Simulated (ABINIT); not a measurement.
# A GW chain in ABINIT: BN (R3m), part 2 of 3

How does a plane-wave GW calculation on BN (R3m) run from the first input to the gap?

ABINIT 10.8.3; LDA and many-body steps on it, plane waves. Known limits of the many-body steps: not at the basis limit; coarse k mesh.

So far. Step 2 (Ground state): The gap is indirect, with the least direct gap 0.69 eV higher.

## 3. Bands along the symmetry lines

Level of this step: DFT, LDA, plane waves, norm-conserving pseudopotentials (ABINIT).

Levels along a band path, at the cheap level, show where the edges lie and whether the meshes to come will hold them.

File run.abi:

```
acell 3*1.0 Angstrom
rprim 
  1.251121783212 0.722335498301 3.372934403305
  -1.251121783212 0.722335498301 3.372934403305
  -0.000000000000 -1.444670996678 3.372934403289
ntypat 2
znucl 5 7
natom 2
typat 1 2
xred 
  0.999671200000 0.999671200000 0.999671200000
  0.332761800000 0.332761800000 0.332761800000
pp_dirpath "pseudos"
pseudos "B.upf, N.upf"
ecut 36
iscf -2
irdden 1
kptopt 0
nkpt 59
kpt 
  0.00000000 0.00000000 0.00000000
  -0.06250000 -0.06250000 -0.06250000
  -0.12500000 -0.12500000 -0.12500000
  -0.18750000 -0.18750000 -0.18750000
  -0.25000000 -0.25000000 -0.25000000
  -0.31250000 -0.31250000 -0.31250000
  -0.37500000 -0.37500000 -0.37500000
  -0.43750000 -0.43750000 -0.43750000
  -0.50000000 -0.50000000 -0.50000000
  -0.50000000 -0.46215525 -0.53784475
  -0.50000000 -0.42431050 -0.57568950
  -0.50000000 -0.38646574 -0.61353426
  -0.50000000 -0.34862099 -0.65137901
  -0.50000000 -0.31077624 -0.68922376
  -0.50000000 -0.27293149 -0.72706852
  -0.50000000 -0.23508673 -0.76491327
  -0.50000000 -0.19724198 -0.80275802
  -0.19724198 0.19724198 -0.50000000
  -0.17258673 0.17258673 -0.50000000
  -0.14793149 0.14793149 -0.50000000
  -0.12327624 0.12327624 -0.50000000
  -0.09862099 0.09862099 -0.50000000
  -0.07396574 0.07396574 -0.50000000
  -0.04931050 0.04931050 -0.50000000
  -0.02465525 0.02465525 -0.50000000
  0.00000000 0.00000000 -0.50000000
  0.00000000 0.00000000 -0.43750000
  0.00000000 0.00000000 -0.37500000
  0.00000000 0.00000000 -0.31250000
  0.00000000 0.00000000 -0.25000000
  0.00000000 0.00000000 -0.18750000
  0.00000000 0.00000000 -0.12500000
  0.00000000 0.00000000 -0.06250000
  0.00000000 0.00000000 0.00000000
  0.00000000 0.04357762 -0.04357762
  0.00000000 0.08715525 -0.08715525
  0.00000000 0.13073287 -0.13073287
  0.00000000 0.17431050 -0.17431050
  0.00000000 0.21788812 -0.21788812
  0.00000000 0.26146574 -0.26146574
  0.00000000 0.30504337 -0.30504337
  -0.00000000 0.34862099 -0.34862099
  -0.34862099 0.00000000 -0.65137901
  -0.36754337 0.00000000 -0.63245663
  -0.38646574 0.00000000 -0.61353426
  -0.40538812 0.00000000 -0.59461188
  -0.42431050 0.00000000 -0.57568950
  -0.44323287 0.00000000 -0.55676713
  -0.46215525 0.00000000 -0.53784475
  -0.48107762 0.00000000 -0.51892238
  -0.50000000 0.00000000 -0.50000000
  -0.43750000 0.00000000 -0.43750000
  -0.37500000 0.00000000 -0.37500000
  -0.31250000 0.00000000 -0.31250000
  -0.25000000 0.00000000 -0.25000000
  -0.18750000 0.00000000 -0.18750000
  -0.12500000 0.00000000 -0.12500000
  -0.06250000 0.00000000 -0.06250000
  0.00000000 0.00000000 0.00000000
istwfk *1
nband 11
nbdbuf 2
tolwfr 1e-08
nstep 40
prtwf 0
prtvol 0
indata_prefix "in"
outdata_prefix "out"
tmpdata_prefix "tmp"
```

Run with:

```
$ OMP_NUM_THREADS=1 mpirun -n 4 abinit run.abi > log
```

Numbers of over 12 decimals in the logs are rounded to 6 here.

The log of the run:

```text
.Version 10.8.3 of ABINIT. v10.8.2 released Aug 2026.

 Symmetries : space group R3 m (#160); Bravais hR (rhombohedral)
[... echo of the input left out ...]
== DATASET  1 ==================================================================
-   mpi_nproc: 4, omp_nthreads: 1 (-1 if OMP is not activated)

--- !DatasetInfo
iteration_state: {dtset: 1, }
dimensions: {natom: 2, nkpt: 59, mband: 11, nsppol: 1, nspinor: 1, nspden: 1, mpw: 1290, }
cutoff_energies: {ecut:  36.0, pawecutdg:  -1.0, }
electrons: {nelect:   8.00000000E+00, charge:   0.00000000E+00, occopt:   1.00000000E+00, tsmear:   1.00000000E-02, }

 Real(R)+Recip(G) space primitive vectors, cartesian coordinates (Bohr,Bohr^-1):
 R(1)=  2.3642775  1.3650163  6.3739223  G(1)=  0.2114811  0.1220987  0.0522964
 R(2)= -2.3642775  1.3650163  6.3739223  G(2)= -0.2114811  0.1220987  0.0522964
 R(3)=  0.0000000 -2.7300325  6.3739223  G(3)=  0.0000000 -0.2441973  0.0522964
 Unit cell volume ucvol=  1.2342249E+02 bohr^3
 Angles (23,13,12)=  3.98719868E+01  3.98719868E+01  3.98719868E+01 degrees

 getcut: wavevector=  0.0000  0.0000  0.0000  ngfft=  40  40  40
         ecut(hartree)=     36.000   => boxcut(ratio)=   2.13691

--- Pseudopotential description ------------------------------------------------
- B Generated using ONCVPSP code by D. R. Hamann
-  5.00000   3.00000  180309                  znucl, zion, pspdat
12 -1012 1 -1 1498                            pspcod,pspxc,lmax,lloc,mmax
     nproj     2     2
  pspatm : epsatm=    3.19369156
         --- l  ekb(1:nproj) -->
             0    8.437831    1.245441
             1   -3.670611   -0.766497
 pspatm: atomic psp has been read  and splines computed

- N Generated using ONCVPSP code by D. R. Hamann
-  7.00000   5.00000  180309                  znucl, zion, pspdat
12 -1012 1 -1 1058                            pspcod,pspxc,lmax,lloc,mmax
     nproj     2     2
  pspatm : epsatm=    5.30777321
         --- l  ekb(1:nproj) -->
             0    7.408032    0.617798
[...]
pspatm: atomic psp has been read  and splines computed

--------------------------------------------------------------------------------

================================================================================
 prteigrs : about to open file out_EIG
 Non-SCF case, kpt    1 (  0.00000  0.00000  0.00000), residuals and eigenvalues=
  6.22E-09  3.49E-09  2.94E-09  9.83E-09  7.29E-09  8.81E-09  8.35E-09  8.61E-09
[...]
-5.5710E-01 -6.6414E-02  4.0270E-02  4.0270E-02  2.6749E-01  5.1694E-01
  5.1694E-01  5.6392E-01  6.3331E-01  1.0316E+00  1.0977E+00
 Non-SCF case, kpt    2 ( -0.06250 -0.06250 -0.06250), residuals and eigenvalues=
  9.78E-10  3.61E-09  7.25E-10  3.31E-09  6.32E-09  2.10E-09  6.22E-09  8.67E-09
[...]
-5.5674E-01 -7.0063E-02  4.0243E-02  4.0243E-02  2.7404E-01  5.1684E-01
[...]
4.57E-09  3.14E-09  4.39E-09  4.97E-09  3.03E-09  2.08E-09  6.92E-09  3.35E-09
[...]
-5.5569E-01 -7.9921E-02  4.0172E-02  4.0172E-02  2.9245E-01  5.1655E-01
  5.1655E-01  5.6250E-01  6.3609E-01  1.0267E+00  1.0790E+00
[...]
Non-SCF case, kpt   58 ( -0.06250  0.00000 -0.06250), residuals and eigenvalues=
[...]
-5.5412E-01 -6.4556E-02  2.8597E-02  3.4679E-02  2.7551E-01  5.1520E-01
  5.2925E-01  5.5442E-01  6.4238E-01  1.0382E+00  1.0529E+00
 Non-SCF case, kpt   59 (  0.00000  0.00000  0.00000), residuals and eigenvalues=
[...]
-5.5710E-01 -6.6414E-02  4.0270E-02  4.0270E-02  2.6749E-01  5.1694E-01
  5.1694E-01  5.6392E-01  6.3331E-01  1.0316E+00  1.0977E+00

--- !ResultsGS
iteration_state: {dtset: 1, }
comment   : Summary of ground state results
lattice_vectors:
- [  2.3642775,   1.3650163,   6.3739223, ]
- [ -2.3642775,   1.3650163,   6.3739223, ]
- [ -0.0000000,  -2.7300325,   6.3739223, ]
lattice_lengths: [   6.93397,    6.93397,    6.93397, ]
lattice_angles: [ 39.872,  39.872,  39.872, ] # degrees, (23, 13, 12)
lattice_volume:   1.2342249E+02
convergence: {deltae:  0.000E+00, res2:  0.000E+00, residm:  9.834E-09, diffor:  0.000E+00, }
etotal    :  -1.34209425E+01
entropy   :   0.00000000E+00
fermie    :   8.94291685E-02
cartesian_stress_tensor: null
pressure_GPa: null
xred      :
- [  9.9967E-01,   9.9967E-01,   9.9967E-01,  B]
- [  3.3276E-01,   3.3276E-01,   3.3276E-01,  N]
cartesian_forces: null
force_length_stats: {min: null, max: null, mean: null, }

 Integrated electronic density in atomic spheres:
 ------------------------------------------------
 Atom  Sphere_radius  Integrated_density
[...]
================================================================================

 ----iterations are completed or convergence reached----

 Mean square residual over all n,k,spin=   48.502E-10; max=  98.342E-10
 reduced coordinates (array xred) for    2 atoms
[...]
cartesian coordinates (angstrom) at end:
    1      0.000000    -7.598e-11    10.115476
    2      0.000000    -2.529e-11     3.367151
 length scales=  1.889726125908  1.889726125908  1.889726125908 bohr
              =  1.000000000000  1.000000000000  1.000000000000 angstroms
 prteigrs : about to open file out_EIG
 Eigenvalues (hartree) for nkpt=  59  k points:
 kpt#   1, nband= 11, wtk=  1.00000, kpt=  0.0000  0.0000  0.0000 (reduced coord)
[...]
kpt#   2, nband= 11, wtk=  1.00000, kpt= -0.0625 -0.0625 -0.0625 (reduced coord)
[...]
kpt#   3, nband= 11, wtk=  1.00000, kpt= -0.1250 -0.1250 -0.1250 (reduced coord)
[...]
kpt#  58, nband= 11, wtk=  1.00000, kpt= -0.0625  0.0000 -0.0625 (reduced coord)
  -0.55412   -0.06456    0.02860    0.03468    0.27551    0.51520    0.52925    0.55442
   0.64238    1.03821    1.05289
 kpt#  59, nband= 11, wtk=  1.00000, kpt=  0.0000  0.0000  0.0000 (reduced coord)
  -0.55710   -0.06641    0.04027    0.04027    0.26749    0.51694    0.51694    0.56392
   0.63331    1.03164    1.09769

== END DATASET(S) ==============================================================
================================================================================

 -outvars: echo values of variables after computation  --------
            nband          11
             nkpt          59
          spgroup         160
 [... the other variables as echoed above ...]

 Calculation completed.
```

It took 5.1 s on 4 MPI ranks of Arm Neoverse V2, shared host; peak memory 0.25 GiB; 20 s of CPU time.

Numbers from this step:

```yaml
gap: 4.076 eV
k_of_the_valence_top: -0.1479, 0.1479, -0.5
k_of_the_conduction_bottom: -0.5, 0, -0.5
least_direct_gap: 4.618 eV
```

The gap is 4.076 eV, −0.018 eV from the run before at this level.

Electronic bands along the path, in eV, zero at the top of the highest filled band; v1 is the highest filled band, c1 the lowest empty one:

| point | v4 | v3 | v2 | v1 | c1 | c2 | c3 | c4 |
| --- | --- | --- | --- | --- | --- | --- | --- | --- |
| Γ | -17.61 | -4.26 | -1.36 | -1.36 | 4.83 | 11.62 | 11.62 | 12.89 |
| halfway | -17.48 | -5.39 | -1.36 | -1.36 | 7.13 | 11.58 | 11.58 | 12.73 |
| T | -17.33 | -6.29 | -1.37 | -1.37 | 9.75 | 11.54 | 11.54 | 12.29 |
| halfway | -16.09 | -5.01 | -4.47 | -3.60 | 8.36 | 12.01 | 13.25 | 14.51 |
| H2 | -13.82 | -8.03 | -6.87 | -0.44 | 4.66 | 12.11 | 13.85 | 15.78 |
| jump to H0 | -13.82 | -8.03 | -6.87 | -0.44 | 4.66 | 12.11 | 13.85 | 15.78 |
| halfway | -14.04 | -8.53 | -5.86 | -0.22 | 4.96 | 11.53 | 13.52 | 14.20 |
| L | -14.38 | -8.96 | -4.16 | -0.66 | 5.12 | 9.91 | 12.68 | 14.67 |
| halfway | -16.42 | -5.10 | -2.97 | -2.95 | 6.87 | 9.54 | 11.35 | 16.06 |
| Γ | -17.61 | -4.26 | -1.36 | -1.36 | 4.83 | 11.62 | 11.62 | 12.89 |
| halfway | -15.93 | -5.74 | -4.12 | -2.20 | 7.55 | 8.26 | 12.66 | 15.04 |
| S0 | -13.76 | -8.03 | -7.04 | -0.17 | 4.48 | 12.04 | 13.61 | 16.15 |
| jump to S2 | -13.76 | -8.03 | -7.04 | -0.17 | 4.48 | 12.04 | 13.61 | 16.15 |
| halfway | -14.10 | -8.58 | -5.35 | -0.91 | 4.25 | 11.48 | 13.41 | 16.66 |
| F | -14.31 | -8.83 | -4.21 | -1.25 | 4.08 | 9.92 | 13.84 | 17.15 |
| halfway | -16.37 | -5.05 | -3.33 | -3.01 | 7.32 | 9.54 | 11.35 | 16.02 |
| Γ | -17.61 | -4.26 | -1.36 | -1.36 | 4.83 | 11.62 | 11.62 | 12.89 |

The electronic bands as a text plot (rows in eV, shown from -8.0 to 10.1 only; labels by their first letter):

```
    9.7 |     ++++            ++  ++       +          +++++++
    8.9 |    +    +             ++            +
    8.2 |   +      +                        ++
    7.4 |           +            +          ++             ++
    6.7 |                       + ++       +  +           +  +
    5.9 |  +         +              +     +              +    +
    5.2 |++           ++   +++++     +++++     +               ++
    4.4 |               +++                     +++++++++
    3.7 |
    2.9 |
    2.2 |
    1.4 |
    0.7 |
   -0.1 |               ****                   ****
   -0.8 |                   ****                   ***
   -1.6 |********     **        *    *****    *       ***     ***
   -2.4 |        *   *           *  **    * **           *   **
   -3.1 |         *              ***      **              ***
   -3.9 |         ***         ***   *** *** **         ****  ***
   -4.6 |**        **       **         *   *         **         *
   -5.4 |  *      ** *            **          *            **
   -6.1 |   ******  * **  **     *          ** *   **     *
   -6.9 |            *  **                    * ***
   -7.6 |             **        *              *         *
         Γ    T        H|H    L        Γ         S|S   F        Γ
```

## 4. Empty states on the mesh, 4×4×4 mesh, 16 bands

The sums over transitions need many empty states on a uniform mesh; this step solves for them.

File run.abi:

```
acell 3*1.0 Angstrom
rprim 
  1.251121783212 0.722335498301 3.372934403305
  -1.251121783212 0.722335498301 3.372934403305
  -0.000000000000 -1.444670996678 3.372934403289
ntypat 2
znucl 5 7
natom 2
typat 1 2
xred 
  0.999671200000 0.999671200000 0.999671200000
  0.332761800000 0.332761800000 0.332761800000
pp_dirpath "pseudos"
pseudos "B.upf, N.upf"
ecut 36
ngkpt 4 4 4
nshiftk 1
shiftk 0 0 0
kptopt 1
chksymbreak 0
iscf -2
irdden 1
istwfk *1
nband 16
nbdbuf 4
tolwfr 1e-09
nstep 60
prtvol 0
indata_prefix "in"
outdata_prefix "out"
tmpdata_prefix "tmp"
```

The log of the run:

```text
.Version 10.8.3 of ABINIT. v10.8.2 released Aug 2026.

 Symmetries : space group R3 m (#160); Bravais hR (rhombohedral)
[... echo of the input left out ...]
== DATASET  1 ==================================================================
-   mpi_nproc: 4, omp_nthreads: 1 (-1 if OMP is not activated)

--- !DatasetInfo
iteration_state: {dtset: 1, }
dimensions: {natom: 2, nkpt: 13, mband: 16, nsppol: 1, nspinor: 1, nspden: 1, mpw: 1285, }
cutoff_energies: {ecut:  36.0, pawecutdg:  -1.0, }
electrons: {nelect:   8.00000000E+00, charge:   0.00000000E+00, occopt:   1.00000000E+00, tsmear:   1.00000000E-02, }

 Real(R)+Recip(G) space primitive vectors, cartesian coordinates (Bohr,Bohr^-1):
 R(1)=  2.3642775  1.3650163  6.3739223  G(1)=  0.2114811  0.1220987  0.0522964
 R(2)= -2.3642775  1.3650163  6.3739223  G(2)= -0.2114811  0.1220987  0.0522964
 R(3)=  0.0000000 -2.7300325  6.3739223  G(3)=  0.0000000 -0.2441973  0.0522964
 Unit cell volume ucvol=  1.2342249E+02 bohr^3
 Angles (23,13,12)=  3.98719868E+01  3.98719868E+01  3.98719868E+01 degrees

 getcut: wavevector=  0.0000  0.0000  0.0000  ngfft=  40  40  40
         ecut(hartree)=     36.000   => boxcut(ratio)=   2.13691

--- Pseudopotential description ------------------------------------------------
- B Generated using ONCVPSP code by D. R. Hamann
-  5.00000   3.00000  180309                  znucl, zion, pspdat
12 -1012 1 -1 1498                            pspcod,pspxc,lmax,lloc,mmax
     nproj     2     2
  pspatm : epsatm=    3.19369156
         --- l  ekb(1:nproj) -->
             0    8.437831    1.245441
             1   -3.670611   -0.766497
 pspatm: atomic psp has been read  and splines computed

- N Generated using ONCVPSP code by D. R. Hamann
-  7.00000   5.00000  180309                  znucl, zion, pspdat
12 -1012 1 -1 1058                            pspcod,pspxc,lmax,lloc,mmax
     nproj     2     2
  pspatm : epsatm=    5.30777321
         --- l  ekb(1:nproj) -->
             0    7.408032    0.617798
[...]
pspatm: atomic psp has been read  and splines computed

--------------------------------------------------------------------------------

================================================================================
 prteigrs : about to open file out_EIG
 Non-SCF case, kpt    1 (  0.00000  0.00000  0.00000), residuals and eigenvalues=
  1.65E-10  1.11E-10  6.98E-11  5.36E-10  1.91E-10  1.66E-10  9.50E-10  3.51E-10
  1.73E-10  3.89E-10  1.90E-10  5.03E-10  4.48E-10  5.54E-10  2.72E-10  1.12E-07
 -5.5710E-01 -6.6414E-02  4.0270E-02  4.0270E-02  2.6749E-01  5.1694E-01
  5.1694E-01  5.6392E-01  6.3331E-01  1.0316E+00  1.0965E+00  1.1589E+00
  1.1589E+00  1.2482E+00  1.2482E+00  1.4170E+00
 prteigrs : prtvol=0 or 1, do not print more k-points.

--- !ResultsGS
iteration_state: {dtset: 1, }
comment   : Summary of ground state results
lattice_vectors:
- [  2.3642775,   1.3650163,   6.3739223, ]
- [ -2.3642775,   1.3650163,   6.3739223, ]
- [ -0.0000000,  -2.7300325,   6.3739223, ]
lattice_lengths: [   6.93397,    6.93397,    6.93397, ]
lattice_angles: [ 39.872,  39.872,  39.872, ] # degrees, (23, 13, 12)
lattice_volume:   1.2342249E+02
convergence: {deltae:  0.000E+00, res2:  0.000E+00, residm:  9.890E-10, diffor:  0.000E+00, }
etotal    :  -1.34209425E+01
entropy   :   0.00000000E+00
fermie    :   8.94291685E-02
cartesian_stress_tensor: null
pressure_GPa: null
xred      :
- [  9.9967E-01,   9.9967E-01,   9.9967E-01,  B]
- [  3.3276E-01,   3.3276E-01,   3.3276E-01,  N]
cartesian_forces: null
force_length_stats: {min: null, max: null, mean: null, }

 Integrated electronic density in atomic spheres:
 ------------------------------------------------
 Atom  Sphere_radius  Integrated_density
[...]
================================================================================

 ----iterations are completed or convergence reached----

 Mean square residual over all n,k,spin=   40.550E-11; max=  98.898E-11
 reduced coordinates (array xred) for    2 atoms
       0.999671200000      0.999671200000      0.999671200000
       0.332761800000      0.332761800000      0.332761800000

 cartesian coordinates (angstrom) at end:
    1      0.000000    -7.598e-11    10.115476
    2      0.000000    -2.529e-11     3.367151
 length scales=  1.889726125908  1.889726125908  1.889726125908 bohr
              =  1.000000000000  1.000000000000  1.000000000000 angstroms
 prteigrs : about to open file out_EIG
 Eigenvalues (hartree) for nkpt=  13  k points:
 kpt#   1, nband= 16, wtk=  0.01563, kpt=  0.0000  0.0000  0.0000 (reduced coord)
  -0.55710   -0.06641    0.04027    0.04027    0.26749    0.51694    0.51694    0.56392
   0.63331    1.03164    1.09647    1.15891    1.15891    1.24824    1.24824    1.41701
 prteigrs : prtvol=0 or 1, do not print more k-points.

== END DATASET(S) ==============================================================
================================================================================

 -outvars: echo values of variables after computation  --------
            nband          16
             nkpt          13
          spgroup         160
 [... the other variables as echoed above ...]

 Calculation completed.
```

Elapsed: 2.7 s, on 4 MPI ranks; peak memory 0.07 GiB; 11 s of CPU time.

This step gave:

```yaml
gap: 4.679 eV
k_of_the_valence_top: -0.25, 0.25, 0
k_of_the_conduction_bottom: 0.5, 0.5, 0
least_direct_gap: 5.326 eV
k_points_computed: 13
lowest_point_of_the_top_converged_band_above_the_valence_top: 24.56 eV
```

On this mesh the gap is 4.679 eV. The earlier step found 4.093 eV, so this mesh misses an edge.

(Part 2 of 3 ends here.)

[Paths, hosts, dates, memory and timing lines, banners, echoed tables and standing remarks are left out of the program output.]

[Logs are printed without paths, hosts, clocks, repeated set-up lines and the standing remarks that a program may print on its own settings, such as how far it seeks lower states.]

[Runs of the session that timed out or met a known fault of the program may be left out.]

[Hosts, paths, dates, database ids (printed as entryN), source tags and the programs' standing remarks are cut or masked in the printed files.]

[G0W0 gaps are taken among the corrected bands and points alone; a level outside them can change the order at an edge.]

[Where the unnamed code stands beside ABINIT at settings called matched, ABINIT's density can come from a denser mesh and the files from another edition; pairs whose starting gaps differed by over 0.03 eV were left out, so agreement reads better than it is.]
